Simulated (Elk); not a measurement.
## Collinear magnetic orders of CeCl3 with Elk

A self-consistent run ends on one state, which hangs on the start. Several orders of CeCl3 are started in Elk and their energies compared.

Method: PBE; all-electron APW+lo, Dirac cores, scalar-relativistic bands, in Elk 11.2.3 (patched build).

Most raw output is cut from this account.

### Step 1. The starting structure

Symmetry: P6_3/m, No. 176, hexagonal system. The conventional cell has a = 7.505 Å, b = 7.505 Å, c = 4.298 Å, α = 90.00°, β = 90.00°, γ = 120.00°. Nearest to Ce lie 9 Cl at 2.92 to 2.96 Å. Nearest to Cl lie 3 Ce at 2.92 to 2.96 Å. Farther neighbours and most contacts between anions are not listed.

As a file:

```cif
data_structure
_symmetry_space_group_name_H-M 'P 1'
_symmetry_Int_Tables_number 1
_cell_length_a 7.5045
_cell_length_b 7.5045
_cell_length_c 4.2980
_cell_angle_alpha 90.000
_cell_angle_beta 90.000
_cell_angle_gamma 120.000
_cell_volume 209.63
loop_
_atom_site_label
_atom_site_type_symbol
_atom_site_fract_x
_atom_site_fract_y
_atom_site_fract_z
_atom_site_occupancy
Ce1 Ce 0.66667 0.33333 0.75000 1
Ce2 Ce 0.33333 0.66667 0.25000 1
Cl3 Cl 0.91462 0.61129 0.25000 1
Cl4 Cl 0.08538 0.38871 0.75000 1
Cl5 Cl 0.61129 0.69666 0.75000 1
Cl6 Cl 0.38871 0.30334 0.25000 1
Cl7 Cl 0.30334 0.91462 0.75000 1
Cl8 Cl 0.69666 0.08538 0.25000 1
```

The cell comes from a database of computed structures and need not be the stable phase.

### Step 2. Order 1, typed as ferro ++

Parallel moments need no larger cell; this start tests for a ferromagnetic state only.

Moments are seeded by fields in the spheres (the last three columns under atoms), set against the wanted direction and reduced each loop.

File elk.in:

```
tasks
  0
  33
  73

xctype
  20

reducebf
  0.6

epsengy
  1e-05

maxscl
  100

rgkmax
  7.0

nempty
  8

swidth
  0.003

lmaxi
  3

spinpol
  .true.

sppath
  './'

avec
  14.18150759553 0.00000000000 0.00000000000
  -7.09075379776 12.28154584172 0.00000000000
  0.00000000000 0.00000000000 8.12207578377

atoms
  2
  'Ce.in'
  2
  0.6666666700 0.3333333300 0.7500000000   0.000000 0.000000 -0.100000
  0.3333333300 0.6666666700 0.2500000000   0.000000 0.000000 -0.100000
  'Cl.in'
  6
  0.9146204500 0.6112852300 0.2500000000   0.000000 0.000000 0.000000
  0.0853795500 0.3887147700 0.7500000000   0.000000 0.000000 0.000000
  0.6112852300 0.6966647800 0.7500000000   0.000000 0.000000 0.000000
  0.3887147700 0.3033352200 0.2500000000   0.000000 0.000000 0.000000
  0.3033352200 0.9146204500 0.7500000000   0.000000 0.000000 0.000000
  0.6966647800 0.0853795500 0.2500000000   0.000000 0.000000 0.000000

ngridk
  6 6 6

plot3d
  0 0 0
  1 0 0
  0 1 0
  0 0 1
  38 38 22
```

Run with:

```
> OMP_NUM_THREADS=8 elk
```

Elapsed: 5.5 min, on 8 threads of Arm Neoverse V1, shared host; peak memory 1.4 GiB; 42 min of CPU time.

Spin moment in the muffin-tin sphere by atom:

```csv
atom,spin moment in the muffin-tin sphere (μB)
Ce1,0.998
Ce2,0.998
Cl3,-0.010
Cl4,-0.010
Cl5,-0.010
Cl6,-0.010
Cl7,-0.010
Cl8,-0.010
```

Numbers from this step:

```
density of states at the Fermi level : 15.19 states/eV/cell
moment between the spheres           : 0.06132 μB
magnetization                        : 1.999 μB
final state                          : ferromagnetic
```

After 28 cycles the largest moment stands at 0.998 μB.

### Step 3. Start 2: antiferro +-

Reversing part of the moments tests the sign of the couplings between them.

elk.in: that of step 2 with these lines changed.

```diff
@@ -2,4 +2,2 @@
   0
-  33
-  73
 
@@ -45,3 +43,3 @@
   0.6666666700 0.3333333300 0.7500000000   0.000000 0.000000 -0.100000
-  0.3333333300 0.6666666700 0.2500000000   0.000000 0.000000 -0.100000
+  0.3333333300 0.6666666700 0.2500000000   0.000000 0.000000 0.100000
   'Cl.in'
@@ -57,8 +55 @@
   6 6 6
-
-plot3d
-  0 0 0
-  1 0 0
-  0 1 0
-  0 0 1
-  38 38 22
```

Run with:

```
> OMP_NUM_THREADS=8 elk
```

The job ended after 19 min (8 threads; peak memory 1.4 GiB).

The run stopped without converging, so none of its numbers is a property of the system.

A smaller mixing step or another start is the usual next try.

After 100 loops the RMS change of the potential stands at 4e-04 Ha, and it does not fall steadily.

### Step 4. Start 3: no spin polarisation

A run without seeds gives the energy of the state without moments.

elk.in: that of step 3 with these lines changed.

```diff
@@ -5,5 +5,2 @@
   20
-
-reducebf
-  0.6
 
@@ -27,5 +24,2 @@
 
-spinpol
-  .true.
-
 sppath
@@ -42,4 +36,4 @@
   2
-  0.6666666700 0.3333333300 0.7500000000   0.000000 0.000000 -0.100000
-  0.3333333300 0.6666666700 0.2500000000   0.000000 0.000000 0.100000
+  0.6666666700 0.3333333300 0.7500000000   0.000000 0.000000 0.000000
+  0.3333333300 0.6666666700 0.2500000000   0.000000 0.000000 0.000000
   'Cl.in'
```

Run with:

```
> OMP_NUM_THREADS=8 elk
```

Elapsed: 50 s, on 8 threads; peak memory 0.68 GiB; 5.8 min of CPU time.

Read from the output:

```yaml
density_of_states_at_the_fermi_level: 21.72 states/eV/cell
final_state: non-magnetic (no spin polarisation)
```

It lies 157 meV a seeded atom over the first start.

### Step 5. The states side by side

These are free energies at a smearing of 0.0816 eV, so its entropy term is in the differences. They are divided by the number of seeded atoms, so that cells of unlike size compare.

Orders:

```csv
start,final state,typed order kept,energy over the lowest (meV a seeded atom),largest sphere moment (μB),net moment (μB a primitive cell),DOS at the Fermi level (states/eV a primitive cell),mesh matched,CPU time (s)
ferro ++,ferromagnetic,yes,0,0.9979,1.999,15.19,yes,2497
no spin polarisation,non-magnetic,-,156.9,0,0,21.72,yes,348.4
```

### Step 6. What came out

- lower run: with moments
- largest site moment: 0.998 μB
- next state: non-magnetic, 157 meV a seeded atom higher
- energy gained by spin polarisation: 157 meV a seeded atom

In words: No opposed order could be compared. The parallel start holds moments up to 0.998 μB. 1 start gave no converged result and is missing from the ranking; a lower order may hide there. No antiferromagnetic order was obtained, so the session says nothing on how the moments order. Open f shells have many stationary orbital fillings, so the state need not be the lowest, and spin-only moments miss the orbital part. Without a U the functional spreads the 4f electrons too much, so the state and its energies are unreliable. With a GGA and lmaxo under 10 this build's totals carry angular errors that reach some ten meV an atom in oxides, so smaller differences are in doubt.

[Logs and program files are shortened in this print: banners, set-up blocks, solver, clock and traceback lines can be left out without a mark of their own.]

[Logs are printed without paths, hosts, clocks, repeated set-up lines and the standing remarks that a program may print on its own settings, such as how far it seeks lower states.]

[Hosts, paths, dates, database ids (printed as entryN), source tags and the programs' standing remarks are cut or masked in the printed files.]

[Where a cell is said to come from a database of computed structures, the database is the Materials Project.]
